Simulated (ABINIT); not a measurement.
# MgO (Fm-3m): G0W0 in ABINIT against the wavefunction cutoff in GW, part 2 of 2

Aim: move the wavefunction cutoff in GW of a G0W0 run on MgO (Fm-3m) over a wide range.

ABINIT 10.8.3; PBE and many-body steps on it, plane waves. Known limits of the many-body steps: not at the basis limit.

So far. Step 2 (Screening, 6×6×6 mesh, 92 bands, screening to 261.2 eV): Local fields lower ε∞ by 7 %. Step 5 (19 Ha): The gap on the mesh goes from 4.89 eV to 7.19 eV, a correction of +2.30 eV.

## (7) 28.5 Ha

This step: G0W0 on PBE, plane waves, norm-conserving pseudopotentials.

run.abi reads:

```
acell 3*1.0 Angstrom
rprim 
  -0.000000000000 2.097001392700 2.097001392700
  2.097001392700 0.000000000000 2.097001392700
  2.097001392700 2.097001392700 0.000000000000
ntypat 2
znucl 12 8
natom 2
typat 1 2
xred 
  0.000000000000 0.000000000000 0.000000000000
  0.500000000000 0.500000000000 0.500000000000
pp_dirpath "pseudos"
pseudos "Mg.upf, O.upf"
ecut 38
ngkpt 6 6 6
nshiftk 1
shiftk 0 0 0
kptopt 1
chksymbreak 0
istwfk *1
occopt 1
irdwfk 1
optdriver 4
nband 92
gwcalctyp 0
ecutsigx 28.5
symsigma 1
nkptgw 1
kptgw 
  0.0000000000 0.0000000000 0.0000000000
bdgw 
  6 12
ecuteps 9.6
irdscr 1
ppmodel 1
ecutwfn 28.5
indata_prefix "in"
outdata_prefix "out"
tmpdata_prefix "tmp"
```

Command:

```
OMP_NUM_THREADS=1 mpirun -n 8 abinit run.abi > log
```

Output:

```text
.Version 10.8.3 of ABINIT. v10.8.2 released Aug 2026.

 Symmetries : space group Fm -3 m (#225); Bravais cF (face-center cubic)
[... echo of the input left out ...]
== DATASET  1 ==================================================================
-   mpi_nproc: 8, omp_nthreads: 1 (-1 if OMP is not activated)

--- !DatasetInfo
iteration_state: {dtset: 1, }
dimensions: {natom: 2, nkpt: 16, mband: 92, nsppol: 1, nspinor: 1, nspden: 1, mpw: 934, }
cutoff_energies: {ecut:  28.5, pawecutdg:  -1.0, }
[...]
10  20.877  -9.634  -3.728  -4.630   0.864  -0.158  -8.532   1.103  21.980
       11  20.877  -9.634  -3.728  -4.630   0.864  -0.158  -8.532   1.103  21.980
       12  20.877  -9.634  -3.728  -4.630   0.864  -0.158  -8.532   1.103  21.980

== END DATASET(S) ==============================================================
================================================================================

 -outvars: echo values of variables after computation  --------
           etotal      0.0000000000E+00
            nband          92
             nkpt          16
          spgroup         225
 [... the other variables as echoed above ...]

 Calculation completed.
```

Run time: 2.9 s. Hardware: 8 MPI ranks of Intel Xeon 6975P-C (Granite Rapids), shared host; peak memory 0.16 GiB.

Numbers from this step:

```yaml
g0w0_gap_on_the_points_computed: 7.182 eV
starting_gap_on_the_mesh: 4.895 eV
k_of_the_valence_top: 0, 0, 0
k_of_the_conduction_bottom: 0, 0, 0
least_direct_g0w0_gap_on_the_computed_points: 7.182 eV
```

Against the run before, the gap moves by −0.011 eV.

## (8) Screening, 6×6×6 mesh, 92 bands, screening to 261.2 eV

This step: RPA screening on PBE, plane waves, norm-conserving pseudopotentials.

run.abi: that of step 7 with these lines changed.

```diff
@@ -23,16 +23,8 @@
 irdwfk 1
-optdriver 4
+optdriver 3
 nband 92
-gwcalctyp 0
-ecutsigx 28.5
-symsigma 1
-nkptgw 1
-kptgw 
-  0.0000000000 0.0000000000 0.0000000000
-bdgw 
-  6 12
 ecuteps 9.6
-irdscr 1
-ppmodel 1
-ecutwfn 28.5
+inclvkb 2
+awtr 1
+symchi 1
 indata_prefix "in"
```

Output:

```text
.Version 10.8.3 of ABINIT. v10.8.2 released Aug 2026.

 Symmetries : space group Fm -3 m (#225); Bravais cF (face-center cubic)
[... echo of the input left out ...]
== DATASET  1 ==================================================================
-   mpi_nproc: 8, omp_nthreads: 1 (-1 if OMP is not activated)

--- !DatasetInfo
iteration_state: {dtset: 1, }
dimensions: {natom: 2, nkpt: 16, mband: 92, nsppol: 1, nspinor: 1, nspden: 1, mpw: 1411, }
cutoff_energies: {ecut:  38.0, pawecutdg:  -1.0, }
[...]
--------------------------------------------------------------------------------
[... chi0 elements left out ...]
 For q-point:  0.000010 0.000020 0.000030
  dielectric constant =   3.0157
  dielectric constant without local fields =   3.2355

  Average fulfillment of the sum rule on Im[epsilon] for q-point    1 :     70.65  [%]
[... wings left out ...]
  q-point number  2        q = ( 0.166667, 0.000000, 0.000000) [r.l.u.]
--------------------------------------------------------------------------------
[... chi0 elements left out ...]
  Average fulfillment of the sum rule on Im[epsilon] for q-point    2 :     85.64  [%]

 [... 14 further q-points ...]
```

The job ended after 27 s (8 MPI ranks; peak memory 1.3 GiB).

This step gave:

```yaml
eps_infinity_with_local_fields_on_this_mesh_along_the_program_s_q_direction: 3.016
the_same_without_local_fields: 3.236
plasma_frequency: 34.59 eV
plane_waves_in_the_screening_matrix: 169
```

## (9) 38 Ha

This step: G0W0 on PBE, plane waves, norm-conserving pseudopotentials.

run.abi: that of step 8 with these lines changed.

```diff
@@ -23,8 +23,15 @@
 irdwfk 1
-optdriver 3
+optdriver 4
 nband 92
+gwcalctyp 0
+ecutsigx 38
+symsigma 1
+nkptgw 1
+kptgw 
+  0.0000000000 0.0000000000 0.0000000000
+bdgw 
+  6 12
 ecuteps 9.6
-inclvkb 2
-awtr 1
-symchi 1
+irdscr 1
+ppmodel 1
 indata_prefix "in"
```

Output:

```text
.Version 10.8.3 of ABINIT. v10.8.2 released Aug 2026.

 Symmetries : space group Fm -3 m (#225); Bravais cF (face-center cubic)
[... echo of the input left out ...]
== DATASET  1 ==================================================================
-   mpi_nproc: 8, omp_nthreads: 1 (-1 if OMP is not activated)

--- !DatasetInfo
iteration_state: {dtset: 1, }
dimensions: {natom: 2, nkpt: 16, mband: 92, nsppol: 1, nspinor: 1, nspden: 1, mpw: 1411, }
cutoff_energies: {ecut:  38.0, pawecutdg:  -1.0, }
[...]
10  20.877  -9.643  -3.728  -4.605   0.860  -0.162  -8.516   1.127  22.004
       11  20.877  -9.643  -3.728  -4.605   0.860  -0.162  -8.516   1.127  22.004
       12  20.877  -9.643  -3.728  -4.605   0.860  -0.162  -8.516   1.127  22.004

== END DATASET(S) ==============================================================
================================================================================

 -outvars: echo values of variables after computation  --------
           etotal      0.0000000000E+00
            nband          92
             nkpt          16
          spgroup         225
 [... the other variables as echoed above ...]

 Calculation completed.
```

Run time: 3.1 s. Hardware: 8 MPI ranks; peak memory 0.83 GiB.

This step gave:

| Quantity | Value |
| --- | --- |
| G0W0 gap on the points computed | 7.201 eV |
| starting gap on the mesh | 4.895 eV |
| k of the valence top | 0, 0, 0 |
| k of the conduction bottom | 0, 0, 0 |
| least direct G0W0 gap on the computed points | 7.201 eV |

Against the run before, the gap moves by +0.019 eV.

## (10) The runs together

Times are wall times on 8 MPI ranks of Intel Xeon 6975P-C (Granite Rapids), shared host, good to a factor of about two. A run's time includes the screening step that it read.

```csv
run,mesh,bands,screening cutoff (eV),DFT gap (eV),gap on the mesh (eV),direct (eV),ε∞ used,time
11.4 Ha,6×6×6,92,261.2,4.895,7.096,7.096,3.17,10 s
19 Ha,6×6×6,92,261.2,4.895,7.193,7.193,3.05,13 s
28.5 Ha,6×6×6,92,261.2,4.895,7.182,7.182,3.02,30 s
38 Ha,6×6×6,92,261.2,4.895,7.201,7.201,3.02,30 s
```

## (11) Summary of results

| Item | Value |
| --- | --- |
| 11.4 Ha | 7.096 eV |
| 19 Ha | 7.193 eV |
| 28.5 Ha | 7.182 eV |
| 38 Ha | 7.201 eV |
| known limits | not at the basis limit |

What this shows: The setting moved: wavefunction cutoff in GW. From 11.4 Ha to 38 Ha the gap moves by +0.11 eV, for 3.0 times the time. The last step still moves it by +0.019 eV. Bands and screening cutoff are coupled, so a series along one setting does not show full convergence. The exchange cutoff follows the wavefunction cutoff here. Bands and cutoff are finite, so the gap is not at the basis limit. The miss can reach some tenths of an eV and take either sign; the mesh is an error of its own. In the G0W0 runs levels were corrected at 1 k point alone, so a gap called «on the mesh» is the least over those, and an edge elsewhere would be missed.

[Paths, hosts, dates, memory and timing lines, banners, echoed tables and standing remarks are left out of the program output.]

[Logs are printed without paths, hosts, clocks, repeated set-up lines and the standing remarks that a program may print on its own settings, such as how far it seeks lower states.]

[Runs of the session that timed out or met a known fault of the program may be left out.]

[Hosts, paths, dates, database ids (printed as entryN), source tags and the programs' standing remarks are cut or masked in the printed files.]

[G0W0 gaps are taken among the corrected bands and points alone; a level outside them can change the order at an edge.]

[Where the unnamed code stands beside ABINIT at settings called matched, ABINIT's density can come from a denser mesh and the files from another edition; pairs whose starting gaps differed by over 0.03 eV were left out, so agreement reads better than it is.]
